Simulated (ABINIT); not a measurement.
## Ba2SrWO6 (R-3): a self-consistent loop beyond G0W0, cycle by cycle

How far does self-consistency move the gap of Ba2SrWO6 (R-3)?

Calculated with ABINIT 10.8.3; PBEsol and many-body steps on it, plane waves.

Most raw output is cut from this account.

**1. Set-up**

It takes space group R-3 (No. 148, trigonal). Conventional cell: a = 6.218 Å, b = 6.218 Å, c = 14.905 Å, α = 90.00°, β = 90.00°, γ = 120.00°. Ba has 12 O at 2.75 to 3.50 Å nearest. Sr has 6 O at 2.46 Å nearest. Nearest to W lie 6 O at 1.97 Å. Nearest to O lie 1 W at 1.97 Å and 1 Sr at 2.46 Å and 4 Ba at 2.75 to 3.50 Å. Farther neighbours and most contacts between anions are not listed.

Structure file:

```cif
data_structure
_symmetry_space_group_name_H-M 'P 1'
_symmetry_Int_Tables_number 1
_cell_length_a 6.1295
_cell_length_b 6.1295
_cell_length_c 6.1295
_cell_angle_alpha 60.955
_cell_angle_beta 60.955
_cell_angle_gamma 60.955
_cell_volume 166.34
loop_
_atom_site_label
_atom_site_type_symbol
_atom_site_fract_x
_atom_site_fract_y
_atom_site_fract_z
_atom_site_occupancy
Ba1 Ba 0.74683 0.74683 0.74683 1
Ba2 Ba 0.25317 0.25317 0.25317 1
Sr3 Sr 0.00000 0.00000 0.00000 1
W4 W 0.50000 0.50000 0.50000 1
O5 O 0.78226 0.28590 0.66072 1
O6 O 0.71410 0.33928 0.21774 1
O7 O 0.28590 0.66072 0.78226 1
O8 O 0.66072 0.78226 0.28590 1
O9 O 0.33928 0.21774 0.71410 1
O10 O 0.21774 0.71410 0.33928 1
```

The cell and positions are those that the Materials Project relaxed with its own functionals (PBE, PBE+U or r2SCAN), kept fixed. Spin-orbit coupling is left out unless a step names it.

**2. Empty states on the mesh, 2×2×2 mesh, 212 bands**

This step: ABINIT 10.8.3; DFT, PBEsol, plane waves, norm-conserving pseudopotentials.

The sums over transitions need many empty states on a uniform mesh; this step solves for them.

Contents of run.abi:

```
acell 3*1.0 Angstrom
rprim 
  3.108866162398 1.794904715713 4.968253647208
  -3.108866162398 1.794904715713 4.968253647208
  0.000000000000 -3.589809431492 4.968253647184
ntypat 4
znucl 56 38 74 8
natom 10
typat 1 1 2 3 4 4 4 4 4 4
xred 
  0.746828000000 0.746828000000 0.746828000000
  0.253172000000 0.253172000000 0.253172000000
  0.000000000000 0.000000000000 0.000000000000
  0.500000000000 0.500000000000 0.500000000000
  0.782256000000 0.285898000000 0.660721000000
  0.714102000000 0.339279000000 0.217744000000
  0.285898000000 0.660721000000 0.782256000000
  0.660721000000 0.782256000000 0.285898000000
  0.339279000000 0.217744000000 0.714102000000
  0.217744000000 0.714102000000 0.339279000000
pp_dirpath "pseudos"
pseudos "Ba.upf, Sr.upf, W.upf, O.upf"
ecut 36
ngkpt 2 2 2
nshiftk 1
shiftk 0 0 0
kptopt 1
chksymbreak 0
iscf -2
irdden 1
istwfk *1
nband 212
nbdbuf 18
tolwfr 1e-09
nstep 60
prtvol 0
indata_prefix "in"
outdata_prefix "out"
tmpdata_prefix "tmp"
```

Started as:

```bash
$ OMP_NUM_THREADS=1 mpirun -n 8 abinit run.abi > log
```

The job ended after 4.7 min (8 MPI ranks of Arm Neoverse V2, shared host; peak memory 0.82 GiB; 34 min of CPU time).

Numbers from this step:

```yaml
gap: 2.840 eV
k_of_the_valence_top: 0.5, 0.5, 0
k_of_the_conduction_bottom: 0.5, 0.5, 0
least_direct_gap: 2.840 eV
k_points_computed: 4
lowest_point_of_the_top_converged_band_above_the_valence_top: 48.23 eV
```

On this mesh the gap is 2.840 eV.

The density comes from a self-consistent run that is not shown.

**3. Screening, 2×2×2 mesh, 194 bands, screening to 130.6 eV**

The RPA dielectric matrix is built and inverted for each q.

This step: RPA screening on PBEsol, plane waves, norm-conserving pseudopotentials.

Edit run.abi of step 2 so:

```diff
@@ -28,10 +28,11 @@
 chksymbreak 0
-iscf -2
-irdden 1
 istwfk *1
-nband 212
-nbdbuf 18
-tolwfr 1e-09
-nstep 60
-prtvol 0
+occopt 1
+irdwfk 1
+optdriver 3
+nband 194
+ecuteps 4.8
+inclvkb 2
+awtr 1
+symchi 1
 indata_prefix "in"
```

Wall time 3.2 min (8 MPI ranks); peak memory 5.4 GiB.

Numbers from this step:

```yaml
eps_infinity_with_local_fields_on_this_mesh_along_the_program_s_q_direction: 4.534
the_same_without_local_fields: 5.402
plasma_frequency: 25.75 eV
plane_waves_in_the_screening_matrix: 543
```

Local fields lower ε∞ by 16 %. On a Γ-centred mesh this coarse the value itself is usually too large, while a short band sum pulls it down.

**4. G0W0**

The self-energy is evaluated for the states that the input lists, and the levels follow from it, in one-shot runs by the linearised quasiparticle equation.

This step: G0W0 on PBEsol, plane waves, norm-conserving pseudopotentials.

Edit run.abi of step 3 so:

```diff
@@ -31,8 +31,17 @@
 irdwfk 1
-optdriver 3
+optdriver 4
 nband 194
+gwcalctyp 0
+ecutsigx 36
+symsigma 1
+nkptgw 2
+kptgw 
+  0.5000000000 0.5000000000 0.0000000000
+  0.0000000000 0.0000000000 0.0000000000
+bdgw 
+  39 42
+  38 43
 ecuteps 4.8
-inclvkb 2
-awtr 1
-symchi 1
+irdscr 1
+ppmodel 1
 indata_prefix "in"
```

The job ended after 32 s (8 MPI ranks; peak memory 2.8 GiB; 3.7 min of CPU time).

This step gave:

| Item | Value |
| --- | --- |
| G0W0 gap on the points computed | 4.512 eV |
| starting gap on the mesh | 2.840 eV |
| k of the valence top | 0.5, 0.5, 0 |
| k of the conduction bottom | 0.5, 0.5, 0 |
| Z at the valence top | 0.771 |
| Z at the conduction bottom | 0.822 |
| least direct G0W0 gap on the computed points | 4.512 eV |

The gap on the mesh goes from 2.84 eV to 4.51 eV, a correction of +1.67 eV.

**5. evGW0, cycle 1**

This step: evGW0 on PBEsol, plane waves, norm-conserving pseudopotentials.

Edit run.abi of step 4 so:

```diff
@@ -33,12 +33,16 @@
 nband 194
-gwcalctyp 0
+gwcalctyp 10
 ecutsigx 36
 symsigma 1
-nkptgw 2
+nkptgw 4
 kptgw 
+  0.0000000000 0.0000000000 0.0000000000
+  0.5000000000 0.0000000000 0.0000000000
   0.5000000000 0.5000000000 0.0000000000
-  0.0000000000 0.0000000000 0.0000000000
+  0.5000000000 0.5000000000 0.5000000000
 bdgw 
-  39 42
-  38 43
+  23 49
+  23 49
+  23 49
+  23 49
 ecuteps 4.8
```

Run time: 5.5 min. Hardware: 8 MPI ranks; peak memory 6.4 GiB; 39 min of CPU time.

This step gave:

```
quasiparticle gap on the mesh                         : 4.872 eV
gap of the density functional on the mesh             : 2.840 eV
k of the valence top                                  : 0.5, 0.5, 0
k of the conduction bottom                            : 0.5, 0.5, 0
Z at the valence top                                  : 0.771
Z at the conduction bottom                            : 0.822
least direct quasiparticle gap on the computed points : 4.872 eV
```

Against G0W0 in ABINIT (2×2×2 mesh, 194 bands, screening to 130.6 eV, Godby-Needs plasmon pole), the gap moves by +0.360 eV. This first cycle still uses the starting levels; it takes the full correction, at all points of the mesh, and its linearised value is 4.512 eV.

**6. evGW0, cycle 2**

The corrected levels of the last cycle go back in.

Edit run.abi of step 5 so:

```diff
@@ -50,2 +50,3 @@
 ppmodel 1
+irdqps 1
 indata_prefix "in"
```

Run time: 4.8 min. Hardware: 8 MPI ranks; peak memory 6.4 GiB.

This step gave:

```
quasiparticle gap on the mesh                         : 4.735 eV
gap of the density functional on the mesh             : 2.840 eV
k of the valence top                                  : 0.5, 0.5, 0
k of the conduction bottom                            : 0.5, 0.5, 0
least direct quasiparticle gap on the computed points : 4.735 eV
```

Against the cycle before, the gap moves by −0.137 eV.

**7. evGW0, cycle 3**

run.abi is that of step 6.

Elapsed: 4.2 min, on 8 MPI ranks; peak memory 6.4 GiB; 30 min of CPU time.

Numbers from this step:

```yaml
quasiparticle_gap_on_the_mesh: 4.739 eV
gap_of_the_density_functional_on_the_mesh: 2.840 eV
k_of_the_valence_top: 0.5, 0.5, 0
k_of_the_conduction_bottom: 0.5, 0.5, 0
least_direct_quasiparticle_gap_on_the_computed_points: 4.739 eV
```

Against the cycle before, the gap moves by +0.004 eV.

**8. Screening, 2×2×2 mesh, 194 bands, screening to 130.6 eV**

This step: RPA screening on PBEsol, plane waves, norm-conserving pseudopotentials.

Edit run.abi of step 7 so:

```diff
@@ -31,22 +31,13 @@
 irdwfk 1
-optdriver 4
+optdriver 3
 nband 194
+ecuteps 4.8
+inclvkb 2
+awtr 1
+symchi 1
 gwcalctyp 10
-ecutsigx 36
-symsigma 1
-nkptgw 4
-kptgw 
-  0.0000000000 0.0000000000 0.0000000000
-  0.5000000000 0.0000000000 0.0000000000
-  0.5000000000 0.5000000000 0.0000000000
-  0.5000000000 0.5000000000 0.5000000000
-bdgw 
-  23 49
-  23 49
-  23 49
-  23 49
-ecuteps 4.8
-irdscr 1
-ppmodel 1
-irdqps 1
+mbpt_sciss 2.006 eV
+nqptdm 1
+qptdm 
+  0 0 0
 indata_prefix "in"
```

Run time: 77 s. Hardware: 8 MPI ranks; peak memory 5.4 GiB; 9.5 min of CPU time.

This step gave:

* ε∞ with local fields, on this mesh, along the program's q direction: 3.809
* the same without local fields: 4.385
* plasma frequency: 25.75 eV
* plane waves in the screening matrix: 543

This screening uses the functional's bands under a rigid shift, the mean opening of the cycle before.

**9. Screening, 2×2×2 mesh, 194 bands, screening to 130.6 eV**

This step: RPA screening on PBEsol from quasiparticle energies, plane waves, norm-conserving pseudopotentials.

Edit run.abi of step 8 so:

```diff
@@ -37,7 +37,9 @@
 symchi 1
+irdqps 1
 gwcalctyp 10
-mbpt_sciss 2.006 eV
-nqptdm 1
+nqptdm 3
 qptdm 
-  0 0 0
+  0.5000000000 0.0000000000 0.0000000000
+  0.5000000000 0.5000000000 0.0000000000
+  0.5000000000 0.5000000000 0.5000000000
 indata_prefix "in"
```

Contents of mrgscr.stdin:

```
2
merged
q0_SCR
out_SCR
1
```

Started as:

```bash
$ OMP_NUM_THREADS=1 mpirun -n 8 abinit run.abi > log; mrgscr < mrgscr.stdin
```

Wall time 40 s (8 MPI ranks); peak memory 3.7 GiB; 4.9 min of CPU time.

Numbers from this step:

| Property | Result |
| --- | --- |
| plasma frequency | 25.75 eV |
| plane waves in the screening matrix | 543 |

This screening reads the quasiparticle levels of the cycle before.

**10. evGW, cycle 1**

This step: evGW on PBEsol, plane waves, norm-conserving pseudopotentials.

Edit run.abi of step 9 so:

```diff
@@ -31,12 +31,10 @@
 irdwfk 1
-optdriver 3
+optdriver 4
 nband 194
-ecuteps 4.8
-inclvkb 2
-awtr 1
-symchi 1
-irdqps 1
 gwcalctyp 10
-nqptdm 3
-qptdm 
+ecutsigx 36
+symsigma 1
+nkptgw 4
+kptgw 
+  0.0000000000 0.0000000000 0.0000000000
   0.5000000000 0.0000000000 0.0000000000
@@ -44,2 +42,11 @@
   0.5000000000 0.5000000000 0.5000000000
+bdgw 
+  23 49
+  23 49
+  23 49
+  23 49
+ecuteps 4.8
+irdscr 1
+ppmodel 1
+irdqps 1
 indata_prefix "in"
```

Started as:

```bash
$ OMP_NUM_THREADS=1 mpirun -n 8 abinit run.abi > log
```

Run time: 4 min. Hardware: 8 MPI ranks; peak memory 6.4 GiB.

Numbers from this step:

```yaml
quasiparticle_gap_on_the_mesh: 5.087 eV
gap_of_the_density_functional_on_the_mesh: 2.840 eV
k_of_the_valence_top: 0.5, 0.5, 0
k_of_the_conduction_bottom: 0.5, 0.5, 0
least_direct_quasiparticle_gap_on_the_computed_points: 5.087 eV
```

Against G0W0 in ABINIT (2×2×2 mesh, 194 bands, screening to 130.6 eV, Godby-Needs plasmon pole), the gap moves by +0.575 eV.

**11. Screening, 2×2×2 mesh, 194 bands, screening to 130.6 eV**

This step: RPA screening on PBEsol, plane waves, norm-conserving pseudopotentials.

Edit run.abi of step 10 so:

```diff
@@ -31,22 +31,13 @@
 irdwfk 1
-optdriver 4
+optdriver 3
 nband 194
+ecuteps 4.8
+inclvkb 2
+awtr 1
+symchi 1
 gwcalctyp 10
-ecutsigx 36
-symsigma 1
-nkptgw 4
-kptgw 
-  0.0000000000 0.0000000000 0.0000000000
-  0.5000000000 0.0000000000 0.0000000000
-  0.5000000000 0.5000000000 0.0000000000
-  0.5000000000 0.5000000000 0.5000000000
-bdgw 
-  23 49
-  23 49
-  23 49
-  23 49
-ecuteps 4.8
-irdscr 1
-ppmodel 1
-irdqps 1
+mbpt_sciss 2.354 eV
+nqptdm 1
+qptdm 
+  0 0 0
 indata_prefix "in"
```

Run time: 92 s. Hardware: 8 MPI ranks; peak memory 5.4 GiB; 11 min of CPU time.

Numbers from this step:

- ε∞ with local fields, on this mesh, along the program's q direction: 3.718
- the same without local fields: 4.261
- plasma frequency: 25.75 eV
- plane waves in the screening matrix: 543

This screening uses the functional's bands under a rigid shift, the mean opening of the cycle before.

**12. Screening, 2×2×2 mesh, 194 bands, screening to 130.6 eV**

This step: RPA screening on PBEsol from quasiparticle energies, plane waves, norm-conserving pseudopotentials.

Edit run.abi of step 11 so:

```diff
@@ -37,7 +37,9 @@
 symchi 1
+irdqps 1
 gwcalctyp 10
-mbpt_sciss 2.354 eV
-nqptdm 1
+nqptdm 3
 qptdm 
-  0 0 0
+  0.5000000000 0.0000000000 0.0000000000
+  0.5000000000 0.5000000000 0.0000000000
+  0.5000000000 0.5000000000 0.5000000000
 indata_prefix "in"
```

mrgscr.stdin is that of step 9.

Started as:

```bash
$ OMP_NUM_THREADS=1 mpirun -n 8 abinit run.abi > log; mrgscr < mrgscr.stdin
```

Elapsed: 42 s, on 8 MPI ranks; peak memory 3.7 GiB; 5.3 min of CPU time.

This step gave:

```yaml
plasma_frequency: 25.75 eV
plane_waves_in_the_screening_matrix: 543
```

This screening reads the quasiparticle levels of the cycle before.

**13. evGW, cycle 2**

This step: evGW on PBEsol, plane waves, norm-conserving pseudopotentials.

Edit run.abi of step 12 so:

```diff
@@ -31,12 +31,10 @@
 irdwfk 1
-optdriver 3
+optdriver 4
 nband 194
-ecuteps 4.8
-inclvkb 2
-awtr 1
-symchi 1
-irdqps 1
 gwcalctyp 10
-nqptdm 3
-qptdm 
+ecutsigx 36
+symsigma 1
+nkptgw 4
+kptgw 
+  0.0000000000 0.0000000000 0.0000000000
   0.5000000000 0.0000000000 0.0000000000
@@ -44,2 +42,11 @@
   0.5000000000 0.5000000000 0.5000000000
+bdgw 
+  23 49
+  23 49
+  23 49
+  23 49
+ecuteps 4.8
+irdscr 1
+ppmodel 1
+irdqps 1
 indata_prefix "in"
```

Started as:

```bash
$ OMP_NUM_THREADS=1 mpirun -n 8 abinit run.abi > log
```

It took 4 min on 8 MPI ranks; peak memory 6.4 GiB.

This step gave:

```yaml
quasiparticle_gap_on_the_mesh: 5.124 eV
gap_of_the_density_functional_on_the_mesh: 2.840 eV
k_of_the_valence_top: 0.5, 0.5, 0
k_of_the_conduction_bottom: 0.5, 0.5, 0
least_direct_quasiparticle_gap_on_the_computed_points: 5.124 eV
```

Against the cycle before, the gap moves by +0.037 eV.

**14. Screening, 2×2×2 mesh, 194 bands, screening to 130.6 eV**

This step: RPA screening on PBEsol, plane waves, norm-conserving pseudopotentials.

Edit run.abi of step 13 so:

```diff
@@ -31,22 +31,13 @@
 irdwfk 1
-optdriver 4
+optdriver 3
 nband 194
+ecuteps 4.8
+inclvkb 2
+awtr 1
+symchi 1
 gwcalctyp 10
-ecutsigx 36
-symsigma 1
-nkptgw 4
-kptgw 
-  0.0000000000 0.0000000000 0.0000000000
-  0.5000000000 0.0000000000 0.0000000000
-  0.5000000000 0.5000000000 0.0000000000
-  0.5000000000 0.5000000000 0.5000000000
-bdgw 
-  23 49
-  23 49
-  23 49
-  23 49
-ecuteps 4.8
-irdscr 1
-ppmodel 1
-irdqps 1
+mbpt_sciss 2.389 eV
+nqptdm 1
+qptdm 
+  0 0 0
 indata_prefix "in"
```

The job ended after 65 s (8 MPI ranks; peak memory 5.4 GiB).

Numbers from this step:

```yaml
eps_infinity_with_local_fields_on_this_mesh_along_the_program_s_q_direction: 3.709
the_same_without_local_fields: 4.249
plasma_frequency: 25.75 eV
plane_waves_in_the_screening_matrix: 543
```

This screening uses the functional's bands under a rigid shift, the mean opening of the cycle before.

**15. Screening, 2×2×2 mesh, 194 bands, screening to 130.6 eV**

This step: RPA screening on PBEsol from quasiparticle energies, plane waves, norm-conserving pseudopotentials.

Edit run.abi of step 14 so:

```diff
@@ -37,7 +37,9 @@
 symchi 1
+irdqps 1
 gwcalctyp 10
-mbpt_sciss 2.389 eV
-nqptdm 1
+nqptdm 3
 qptdm 
-  0 0 0
+  0.5000000000 0.0000000000 0.0000000000
+  0.5000000000 0.5000000000 0.0000000000
+  0.5000000000 0.5000000000 0.5000000000
 indata_prefix "in"
```

mrgscr.stdin is that of step 12.

Started as:

```bash
$ OMP_NUM_THREADS=1 mpirun -n 8 abinit run.abi > log; mrgscr < mrgscr.stdin
```

Run time: 34 s. Hardware: 8 MPI ranks; peak memory 3.7 GiB; 4.5 min of CPU time.

Numbers from this step:

| Quantity | Value |
| --- | --- |
| plasma frequency | 25.75 eV |
| plane waves in the screening matrix | 543 |

This screening reads the quasiparticle levels of the cycle before.

**16. evGW, cycle 3**

This step: evGW on PBEsol, plane waves, norm-conserving pseudopotentials.

Edit run.abi of step 15 so:

```diff
@@ -31,12 +31,10 @@
 irdwfk 1
-optdriver 3
+optdriver 4
 nband 194
-ecuteps 4.8
-inclvkb 2
-awtr 1
-symchi 1
-irdqps 1
 gwcalctyp 10
-nqptdm 3
-qptdm 
+ecutsigx 36
+symsigma 1
+nkptgw 4
+kptgw 
+  0.0000000000 0.0000000000 0.0000000000
   0.5000000000 0.0000000000 0.0000000000
@@ -44,2 +42,11 @@
   0.5000000000 0.5000000000 0.5000000000
+bdgw 
+  23 49
+  23 49
+  23 49
+  23 49
+ecuteps 4.8
+irdscr 1
+ppmodel 1
+irdqps 1
 indata_prefix "in"
```

Started as:

```bash
$ OMP_NUM_THREADS=1 mpirun -n 8 abinit run.abi > log
```

It took 4.1 min on 8 MPI ranks; peak memory 6.4 GiB.

This step gave:

- quasiparticle gap on the mesh: 5.127 eV
- gap of the density functional on the mesh: 2.840 eV
- k of the valence top: 0.5, 0.5, 0
- k of the conduction bottom: 0.5, 0.5, 0
- least direct quasiparticle gap on the computed points: 5.127 eV

Against the cycle before, the gap moves by +0.003 eV.

**17. The runs together**

Times are wall times on 8 MPI ranks of Arm Neoverse V2, shared host, good to a factor of about two. A run's time includes the screening step that it read.

| run | mesh | bands | screening cutoff (eV) | DFT gap (eV) | gap on the mesh (eV) | direct (eV) | ε∞ used | time |
| --- | --- | --- | --- | --- | --- | --- | --- | --- |
| G0W0 | 2×2×2 | 194 | 130.6 | 2.840 | 4.512 | 4.512 | 4.53 | 3.8 min |
| evGW0, cycle 1 | 2×2×2 | 194 | 130.6 | 2.840 | 4.872 | 4.872 | 4.53 | 8.8 min |
| evGW0, cycle 2 | 2×2×2 | 194 | 130.6 | 2.840 | 4.735 | 4.735 | 4.53 | 8.1 min |
| evGW0, cycle 3 | 2×2×2 | 194 | 130.6 | 2.840 | 4.739 | 4.739 | 4.53 | 7.4 min |
| evGW, cycle 1 | 2×2×2 | 194 | 130.6 | 2.840 | 5.087 | 5.087 | 3.81 | 6 min |
| evGW, cycle 2 | 2×2×2 | 194 | 130.6 | 2.840 | 5.124 | 5.124 | 3.72 | 6.2 min |
| evGW, cycle 3 | 2×2×2 | 194 | 130.6 | 2.840 | 5.127 | 5.127 | 3.71 | 5.8 min |

**18. Outcome**

| Item | Value |
| --- | --- |
| G0W0 | 4.512 eV |
| evGW0, cycle 1 | 4.872 eV |
| evGW0, cycle 2 | 4.735 eV |
| evGW0, cycle 3 | 4.739 eV |
| evGW, cycle 1 | 5.087 eV |
| evGW, cycle 2 | 5.124 eV |
| evGW, cycle 3 | 5.127 eV |
| known limits | not at the basis limit; no spin-orbit coupling; coarse k mesh |

What this shows: Only the bands that the input lists are updated; the others, empty or deep, keep the functional's energies or take a rigid shift. The evGW loop starts from the last levels of evGW0, so its cycles and time come on top of those. evGW0 ends at 4.74 eV, +0.23 eV from G0W0, after 3 cycles that took 15 min beside the first screening; the last moved the gap by 0.004 eV. evGW ends at 5.13 eV, +0.61 eV from G0W0, after 3 cycles that took 18 min beside the first screening; the last moved the gap by 0.003 eV. The first cycle of evGW0 takes the full correction, without the factor Z, so it overshoots the one-shot value. Bands and cutoff are finite, so the gap is not at the basis limit. The miss can reach some tenths of an eV and take either sign; the mesh is an error of its own. The 2×2×2 mesh is coarse for this cell, which bears on the long-range parts of exchange and screening. In the updated screening the q = 0 part is built from Kohn-Sham bands under a rigid shift, the other q from the quasiparticle levels. The many-body steps are scalar-relativistic: spin-orbit coupling is not in them.

[Paths, hosts, dates, memory and timing lines, banners, echoed tables and standing remarks are left out of the program output.]

[Logs are printed without paths, hosts, clocks, repeated set-up lines and the standing remarks that a program may print on its own settings, such as how far it seeks lower states.]

[Runs of the session that timed out or met a known fault of the program may be left out.]

[Hosts, paths, dates, database ids (printed as entryN), source tags and the programs' standing remarks are cut or masked in the printed files.]

[G0W0 gaps are taken among the corrected bands and points alone; a level outside them can change the order at an edge.]

[Where the unnamed code stands beside ABINIT at settings called matched, ABINIT's density can come from a denser mesh and the files from another edition; pairs whose starting gaps differed by over 0.03 eV were left out, so agreement reads better than it is.]
